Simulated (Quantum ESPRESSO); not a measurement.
# MoSe2 (P6_3/mmc): functionals and potentials for phonons, part 2 of 6

Aim: how far do the phonons of MoSe2 (P6_3/mmc) hang on the functional and the potentials?

Quantum ESPRESSO 7.5; DFT LDA, scalar-relativistic, plane waves, GBRV ultrasoft pseudopotentials.

So far. Step 2 (A probe with smearing): A gap of 0.83 eV opens on this mesh, so the crystal is taken as an insulator; the start stands at 0.56 GPa. Step 4 (Self-consistent run for the response): The cell stands at 0.021 GPa, close enough for phonons.

The database entry behind the starting cell has ideal inner coordinates that were not refined, so it need not match the best structure at ambient conditions.

**5. Zone-centre response**

At q = 0 one unit cell holds all displacements; symmetry groups them into irreducible representations that are solved one by one. The response to a field gives ε∞ and the Born charges, which polar modes need.

ph.in reads:

```
phonons
 &inputph
    prefix='x',
    outdir='./tmp',
    fildyn='g.dyn',
    tr2_ph=1.0d-18,
    epsil=.true.,
 /
0.000000000000 0.000000000000 0.000000000000
```

Command:

```
OMP_NUM_THREADS=1 mpirun -n 4 ph.x -nk 4 -in ph.in > ph.out
```

The log of the run:

```text
[banners, grids, parts of the stress and lines that vanish by symmetry left out]
[banner, memory and clock lines left out]
Program PHONON v.7.5

     ./tmp/x.save/

     IMPORTANT: XC functional enforced from input :
     Exchange-correlation= PZ
                           (   1   1   0   0   0   0   0)
     Any further DFT definition will be discarded
     Please, verify this is what you really want

     G-vector sticks info

     Reading collected, re-writing distributed wavefunctions in ./tmp/

     Number and degeneracy of irreps per q-point
       N         xq(1)         xq(2)         xq(3)   N irreps
       1   0.000000000   0.000000000   0.000000000      12
        1   1   1   2   2   2   1   1   1   2   2   2

     Calculation of q =    0.0000000   0.0000000   0.0000000

     phonons

     bravais-lattice index     =            0
     lattice parameter (alat)  =       6.1354  a.u.
     unit-cell volume          =     782.3302 (a.u.)^3
     number of atoms/cell      =            6
     number of atomic types    =            2
     kinetic-energy cut-off    =      40.0000  Ry
     charge density cut-off    =     240.0000  Ry
     convergence threshold     =      1.0E-18
     beta                      =       0.7000
     number of iterations used =            4
     Exchange-correlation= PZ
                           (   1   1   0   0   0   0   0)

     celldm(1)=    6.13536  celldm(2)=    0.00000  celldm(3)=    0.00000
     celldm(4)=    0.00000  celldm(5)=    0.00000  celldm(6)=    0.00000

     crystal axes: (cart. coord. in units of alat)
               a(1) = (  1.0000  0.0000  0.0000 )
               a(2) = ( -0.5000  0.8660  0.0000 )
               a(3) = (  0.0000  0.0000  3.9115 )

     reciprocal axes: (cart. coord. in units 2 pi/alat)
               b(1) = (  1.0000  0.5774 -0.0000 )
               b(2) = (  0.0000  1.1547  0.0000 )
               b(3) = (  0.0000 -0.0000  0.2557 )

     Atoms inside the unit cell:

     Cartesian axes

     site n.  atom      mass           positions (alat units)
        1  Mo     95.9500   tau(    1) = (   -0.00000    0.57735    0.97787  )
        2  Mo     95.9500   tau(    2) = (    0.50000    0.28868    2.93360  )
        3  Se     78.9710   tau(    3) = (   -0.00000    0.57735    2.42272  )
        4  Se     78.9710   tau(    4) = (    0.50000    0.28868    0.46698  )
        5  Se     78.9710   tau(    5) = (   -0.00000    0.57735    3.44448  )
        6  Se     78.9710   tau(    6) = (    0.50000    0.28868    1.48875  )

     Computing dynamical matrix for
                    q = (   0.0000000   0.0000000   0.0000000 )

     25 Sym.Ops. (with q -> -q+G )

     G cutoff =  228.8399  (  49127 G-vectors)     FFT grid: ( 32, 32,120)
     G cutoff =  152.5599  (  26821 G-vectors)  smooth grid: ( 25, 25,100)
     number of k points=    14
                       cart. coord. in units 2pi/alat
        k(    1) = (   0.0000000   0.0000000   0.0000000), wk =   0.0277778
        k(    2) = (   0.0000000   0.0000000  -0.1278294), wk =   0.0277778
        k(    3) = (   0.0000000   0.1924501   0.0000000), wk =   0.1666667
        [... further k-points left out ...]

     PseudoPot. # 1 for Mo read from file:
     ./pseudo/Mo.upf
     Pseudo is Ultrasoft + core correction, Zval = 14.0

     PseudoPot. # 2 for Se read from file:
     ./pseudo/Se.upf
     Pseudo is Ultrasoft + core correction, Zval =  6.0

     Mode symmetry, D_6h(6/mmm) point group:

     Electric field:
     Dielectric constant
     Born effective charges as d Force / d E

     Atomic displacements:
     There are   12 irreducible representations

     Representation     1      1 modes -  To be done

     Representation     2      1 modes -  To be done

     Representation     3      1 modes -  To be done

     Representation     4      2 modes -  To be done

[...]
Representation    11      2 modes -  To be done

     Representation    12      2 modes -  To be done

     Alpha used in Ewald sum =   2.2000

     Electric Fields Calculation

      iter #   1   av.it.:  10.3
      thresh= 1.000E-02 alpha_mix =  0.700 |ddv_scf|^2 =  5.818E-05

      [... iterations left out ...]
      iter #  11   av.it.:  20.4
      thresh= 2.381E-10 alpha_mix =  0.700 |ddv_scf|^2 =  1.214E-19

     End of electric fields calculation

          Dielectric constant in cartesian axis

          (      17.075324096       0.000000000      -0.000000000 )
          (       0.000000000      17.075324101      -0.000000000 )
          (       0.000000000       0.000000000       9.203195594 )

          Effective charges (d Force / dE) in cartesian axis without acoustic sum rule applied (asr)

           atom    1  Mo    Mean Z*:       -1.66480
      Ex  (       -1.90726       -0.00000       -0.00000 )
      Ey  (       -0.00000       -1.90726       -0.00000 )
      Ez  (        0.00000        0.00000       -1.17987 )
           atom    2  Mo    Mean Z*:       -1.66480
      Ex  (       -1.90726       -0.00000       -0.00000 )
      Ey  (       -0.00000       -1.90726       -0.00000 )
      Ez  (        0.00000        0.00000       -1.17987 )
           atom    3  Se    Mean Z*:        0.83040
      Ex  (        0.95643       -0.00000        0.00000 )
      Ey  (       -0.00000        0.95643        0.00000 )
      Ez  (       -0.00000        0.00000        0.57834 )
           atom    4  Se    Mean Z*:        0.83040
      Ex  (        0.95643       -0.00000        0.00000 )
      Ey  (       -0.00000        0.95643        0.00000 )
      Ez  (        0.00000       -0.00000        0.57834 )
           atom    5  Se    Mean Z*:        0.83040
      Ex  (        0.95643       -0.00000        0.00000 )
      Ey  (       -0.00000        0.95643       -0.00000 )
      Ez  (        0.00000       -0.00000        0.57834 )
           atom    6  Se    Mean Z*:        0.83040
      Ex  (        0.95643       -0.00000        0.00000 )
      Ey  (       -0.00000        0.95643       -0.00000 )
      Ez  (        0.00000        0.00000        0.57834 )

          Effective charges Sum: Mean:       -0.00801
              0.01118       -0.00000        0.00000
             -0.00000        0.01118       -0.00000
             -0.00000        0.00000       -0.04640

          Effective charges (d Force / dE) in cartesian axis with asr applied:
           atom    1  Mo    Mean Z*:       -1.66346
      E*x (       -1.90912       -0.00000       -0.00000 )
      E*y (       -0.00000       -1.90912       -0.00000 )
      E*z (       -0.00000        0.00000       -1.17214 )
           atom    2  Mo    Mean Z*:       -1.66346
      E*x (       -1.90912       -0.00000       -0.00000 )
      E*y (       -0.00000       -1.90912       -0.00000 )
      E*z (       -0.00000        0.00000       -1.17214 )
           atom    3  Se    Mean Z*:        0.83173
      E*x (        0.95456        0.00000        0.00000 )
      E*y (        0.00000        0.95456        0.00000 )
      E*z (       -0.00000        0.00000        0.58607 )
           atom    4  Se    Mean Z*:        0.83173
      E*x (        0.95456        0.00000        0.00000 )
      E*y (        0.00000        0.95456        0.00000 )
      E*z (       -0.00000       -0.00000        0.58607 )
           atom    5  Se    Mean Z*:        0.83173
[...]
atom    6  Se    Mean Z*:        0.83173
[...]
Representation #   1 mode #   1

     Self-consistent Calculation

      iter #   1   av.it.:   8.3
      thresh= 1.000E-02 alpha_mix =  0.700 |ddv_scf|^2 =  3.652E-05

      [... iterations left out ...]
      iter #  10   av.it.:  19.3
      thresh= 5.350E-10 alpha_mix =  0.700 |ddv_scf|^2 =  3.722E-19

     End of self-consistent calculation

     Convergence has been achieved

     Representation #   2 mode #   2

     Self-consistent Calculation

[...]
[... iterations left out ...]
[...]
End of self-consistent calculation

     Convergence has been achieved

     Representation #   3 mode #   3

     Self-consistent Calculation

[...]
[... iterations left out ...]
[...]
End of self-consistent calculation

     Convergence has been achieved

     Representation #   4 modes #   4   5

     Self-consistent Calculation

[...]
End of self-consistent calculation

     Convergence has been achieved

     Representation #   5 modes #   6   7

[...]
Convergence has been achieved

     Representation #   6 modes #   8   9

[...]
Convergence has been achieved

     Representation #   7 mode #  10

[...]
Convergence has been achieved

     Representation #   8 mode #  11

[...]
Convergence has been achieved

     Representation #   9 mode #  12

[...]
Convergence has been achieved

     Representation #  10 modes #  13  14

[...]
Convergence has been achieved

     Representation #  11 modes #  15  16

     Self-consistent Calculation

[...]
[... iterations left out ...]
[...]
End of self-consistent calculation

     Convergence has been achieved

     Representation #  12 modes #  17  18

     Self-consistent Calculation

      iter #   1   av.it.:   6.6
      thresh= 1.000E-02 alpha_mix =  0.700 |ddv_scf|^2 =  1.473E-08

      [... iterations left out ...]
      iter #   7   av.it.:  21.4
      thresh= 3.720E-10 alpha_mix =  0.700 |ddv_scf|^2 =  2.798E-19

     End of self-consistent calculation

     Convergence has been achieved

     Number of q in the star =    1
     List of q in the star:
          1   0.000000000   0.000000000   0.000000000

          Dielectric constant in cartesian axis

          (      17.075324096       0.000000000      -0.000000000 )
          (       0.000000000      17.075324101      -0.000000000 )
          (       0.000000000       0.000000000       9.203195594 )

          Effective charges (d Force / dE) in cartesian axis without acoustic sum rule applied (asr)

           atom    1  Mo    Mean Z*:       -1.66480
      Ex  (       -1.90726       -0.00000       -0.00000 )
      Ey  (       -0.00000       -1.90726       -0.00000 )
      Ez  (        0.00000        0.00000       -1.17987 )
           atom    2  Mo    Mean Z*:       -1.66480
      Ex  (       -1.90726       -0.00000       -0.00000 )
      Ey  (       -0.00000       -1.90726       -0.00000 )
      Ez  (        0.00000        0.00000       -1.17987 )
           atom    3  Se    Mean Z*:        0.83040
      Ex  (        0.95643       -0.00000        0.00000 )
      Ey  (       -0.00000        0.95643        0.00000 )
      Ez  (       -0.00000        0.00000        0.57834 )
           atom    4  Se    Mean Z*:        0.83040
      Ex  (        0.95643       -0.00000        0.00000 )
      Ey  (       -0.00000        0.95643        0.00000 )
      Ez  (        0.00000       -0.00000        0.57834 )
           atom    5  Se    Mean Z*:        0.83040
      Ex  (        0.95643       -0.00000        0.00000 )
      Ey  (       -0.00000        0.95643       -0.00000 )
      Ez  (        0.00000       -0.00000        0.57834 )
           atom    6  Se    Mean Z*:        0.83040
      Ex  (        0.95643       -0.00000        0.00000 )
      Ey  (       -0.00000        0.95643       -0.00000 )
      Ez  (        0.00000        0.00000        0.57834 )

          Effective charges Sum: Mean:       -0.00801
              0.01118       -0.00000        0.00000
             -0.00000        0.01118       -0.00000
             -0.00000        0.00000       -0.04640

          Effective charges (d Force / dE) in cartesian axis with asr applied:
           atom    1  Mo    Mean Z*:       -1.66346
[...]
atom    2  Mo    Mean Z*:       -1.66346
[...]
atom    3  Se    Mean Z*:        0.83173
[...]
atom    4  Se    Mean Z*:        0.83173
[...]
atom    5  Se    Mean Z*:        0.83173
      E*x (        0.95456        0.00000        0.00000 )
      E*y (        0.00000        0.95456       -0.00000 )
      E*z (        0.00000       -0.00000        0.58607 )
           atom    6  Se    Mean Z*:        0.83173
      E*x (        0.95456        0.00000        0.00000 )
      E*y (        0.00000        0.95456       -0.00000 )
      E*z (        0.00000        0.00000        0.58607 )

     Diagonalizing the dynamical matrix

     q = (    0.000000000   0.000000000   0.000000000 )

 **************************************************************************
     freq (    1) =      -0.192581 [THz] =      -6.423800 [cm-1]
     freq (    2) =      -0.192581 [THz] =      -6.423800 [cm-1]
     freq (    3) =      -0.186932 [THz] =      -6.235385 [cm-1]
     freq (    4) =       0.865656 [THz] =      28.875174 [cm-1]
     freq (    5) =       0.865656 [THz] =      28.875174 [cm-1]
     freq (    6) =       1.379791 [THz] =      46.024873 [cm-1]
     freq (    7) =       5.078432 [THz] =     169.398260 [cm-1]
     freq (    8) =       5.078432 [THz] =     169.398260 [cm-1]
     freq (    9) =       5.135261 [THz] =     171.293864 [cm-1]
     freq (   10) =       5.135261 [THz] =     171.293864 [cm-1]
     freq (   11) =       7.310604 [THz] =     243.855503 [cm-1]
     freq (   12) =       7.415401 [THz] =     247.351152 [cm-1]
     freq (   13) =       8.661474 [THz] =     288.915669 [cm-1]
     freq (   14) =       8.661474 [THz] =     288.915669 [cm-1]
     freq (   15) =       8.666298 [THz] =     289.076576 [cm-1]
     freq (   16) =       8.666298 [THz] =     289.076576 [cm-1]
     freq (   17) =      10.592780 [THz] =     353.337095 [cm-1]
     freq (   18) =      10.705143 [THz] =     357.085126 [cm-1]
 **************************************************************************

     Mode symmetry, D_6h(6/mmm) point group:

     freq (   1-   2) =         -6.4  [cm-1]   --> E_1u            I
     freq (   3-   3) =         -6.2  [cm-1]   --> A_2u            I
     freq (   4-   5) =         28.9  [cm-1]   --> E_2g            R
     freq (   6-   6) =         46.0  [cm-1]   --> B_1g
     freq (   7-   8) =        169.4  [cm-1]   --> E_2u
     freq (   9-  10) =        171.3  [cm-1]   --> E_1g            R
     freq (  11-  11) =        243.9  [cm-1]   --> B_2u
     freq (  12-  12) =        247.4  [cm-1]   --> A_1g            R
     freq (  13-  14) =        288.9  [cm-1]   --> E_2g            R
     freq (  15-  16) =        289.1  [cm-1]   --> E_1u            I
     freq (  17-  17) =        353.3  [cm-1]   --> A_2u            I
     freq (  18-  18) =        357.1  [cm-1]   --> B_1g
```

Run time: 14 min. Hardware: 4 MPI ranks of Arm Neoverse V1, shared host; 57 min of CPU time.

Numbers from this step:

* miss of the charge sum rule: 0.04638 e
* largest acoustic frequency at the zone centre before the sum rule: -6.42 cm⁻¹
* highest optical zone-centre mode (no LO-TO term): 357.1 cm⁻¹
* lowest optical zone-centre mode: 28.88 cm⁻¹
* mean high-frequency dielectric constant: 14.45
* largest Born charge in size (third of the trace): 1.665 e

Born charge (rows field, columns displacement), before the sum rule (e), principal values of the symmetric part by kind of site:

```
atom  atoms with these values    low  middle   high   mean
 Mo1                        2  -1.91   -1.91  -1.18  -1.66
 Se3                        4   0.58    0.96   0.96   0.83
```

In full for Mo1:

```
-1.91  0.00  0.00
 0.00 -1.91  0.00
 0.00  0.00 -1.18
```

High-frequency dielectric tensor:

```
17.08  0.00  0.00
 0.00 17.08  0.00
 0.00  0.00  9.20
```

The acoustic modes at Γ come out as far as 6.4 cm⁻¹ from zero, where they should vanish, a small numerical error; the Born charges miss their sum rule by 0.046 e, which is fair.

**6. Modes with the sum rule**

A rigid shift of the crystal must cost nothing, but grids and finite bases break this; the acoustic sum rule is imposed before the matrix is diagonalised again. With Born charges the intensities follow, and the static dielectric tensor.

dynmat.in reads:

```
 &input
    fildyn='g.dyn',
    asr='crystal',
    fileig='dynmat.eig',
    lperm=.true.,
 /
```

Command:

```
dynmat.x -in dynmat.in > dynmat.out
```

The log of the run:

```text
[banner, memory and clock lines left out]
Program DYNMAT v.7.5

     Reading Dynamical Matrix from file g.dyn
     ...Force constants read
     ...epsilon and Z* read
     Acoustic Sum Rule: || Z*(ASR) - Z*(orig)|| =    2.001180E-02
     Acoustic Sum Rule: ||dyn(ASR) - dyn(orig)||=    6.525532E-04
     A direction for q was not specified:TO-LO splitting will be absent

     Polarizability (A^3 units)
     multiply by 0.182357 for Clausius-Mossotti correction
       148.300756    0.000000    0.000000
         0.000000  148.300756    0.000000
        -0.000000   -0.000000   75.677485

     IR activities are in (D/A)^2/amu units

# mode   [cm-1]    [THz]      IR
    1     -0.00   -0.0000    0.0000
    2     -0.00   -0.0000    0.0000
    3      0.00    0.0000    0.0000
    4     28.88    0.8657    0.0000
    5     28.88    0.8657    0.0000
    6     46.02    1.3798    0.0000
    7    169.40    5.0784    0.0000
    8    169.40    5.0784    0.0000
    9    171.29    5.1353    0.0000
   10    171.29    5.1353    0.0000
   11    243.86    7.3106    0.0000
   12    247.35    7.4154    0.0000
   13    288.92    8.6615    0.0000
   14    288.92    8.6615    0.0000
   15    289.07    8.6660    2.8176
   16    289.07    8.6660    2.8176
   17    353.33   10.5926    1.0621
   18    357.09   10.7051    0.0000

Electronic dielectric permittivity tensor (relative, adimensional)
        17.075324    0.000000    0.000000
         0.000000   17.075324    0.000000
        -0.000000   -0.000000    9.203196

 ... with zone-center polar mode contributions
        17.695674    0.000000   -0.000000
         0.000000   17.695674   -0.000000
        -0.000000   -0.000000    9.359712

   6) =       1.379791 [THz] =      46.024883 [cm-1]
[end of the log left out, with the tail of the file of modes that dynmat.x writes under the same name]
```

Run time: 0.45 s. Hardware: 1 thread.

Read from the output:

| Property | Result |
| --- | --- |
| mean static dielectric constant | 14.92 |

Unit eigenvectors of the mass-weighted matrix after the sum rule; no LO-TO term. Modes at Γ, with each element's share of the kinetic energy:

```
mode  frequency (cm⁻¹)  Mo %  Se %
   1               0.0    38    62
   2               0.0    38    62
   3               0.0    38    62
   4              28.9    38    62
   5              28.9    38    62
   6              46.0    38    62
   7             169.4     0   100
   8             169.4     0   100
   9             171.3     0   100
  10             171.3     0   100
  11             243.9     0   100
  12             247.4     0   100
  13             288.9    62    38
  14             288.9    62    38
  15             289.1    62    38
  16             289.1    62    38
  17             353.3    62    38
  18             357.1    62    38
```

Displacements in mode 4 (28.9 cm⁻¹), the largest set to 1:
```
Mo1  1.00 -0.47  0.00
Mo2 -1.00  0.47  0.00
Se3 -1.00  0.47  0.00
Se4  1.00 -0.47  0.00
Se5 -1.00  0.47  0.00
Se6  1.00 -0.47  0.00
```

Displacements in mode 6 (46.0 cm⁻¹), the largest set to 1:
```
Mo1  0.00  0.00  1.00
Mo2  0.00  0.00 -1.00
Se3  0.00  0.00 -1.00
Se4  0.00  0.00  1.00
Se5  0.00  0.00 -1.00
Se6  0.00  0.00  1.00
```

Degenerate modes summed, no LO-TO term. Infrared lines, with heights relative to the strongest:

```
position (cm⁻¹)  lines merged  IR intensity, relative
             29             2                     0.0
             46             1                     0.0
            169             2                     0.0
            171             2                     0.0
            244             1                     0.0
            247             1                     0.0
            289             4                     100
            353             1                      19
            357             1                     0.0
```

Static dielectric tensor (ions relaxed, fixed cell):

```
17.70  0.00  0.00
 0.00 17.70  0.00
 0.00  0.00  9.36
```

The rule moves no optical mode by more than 0.1 cm⁻¹.

(Continued in part 3 of 6.)

[Host names and launcher messages were left out of these logs when they were recorded.]

[Logs are printed without paths, hosts, clocks, repeated set-up lines and the standing remarks that a program may print on its own settings, such as how far it seeks lower states.]

[Hosts, paths, dates, database ids (printed as entryN), source tags and the programs' standing remarks are cut or masked in the printed files.]
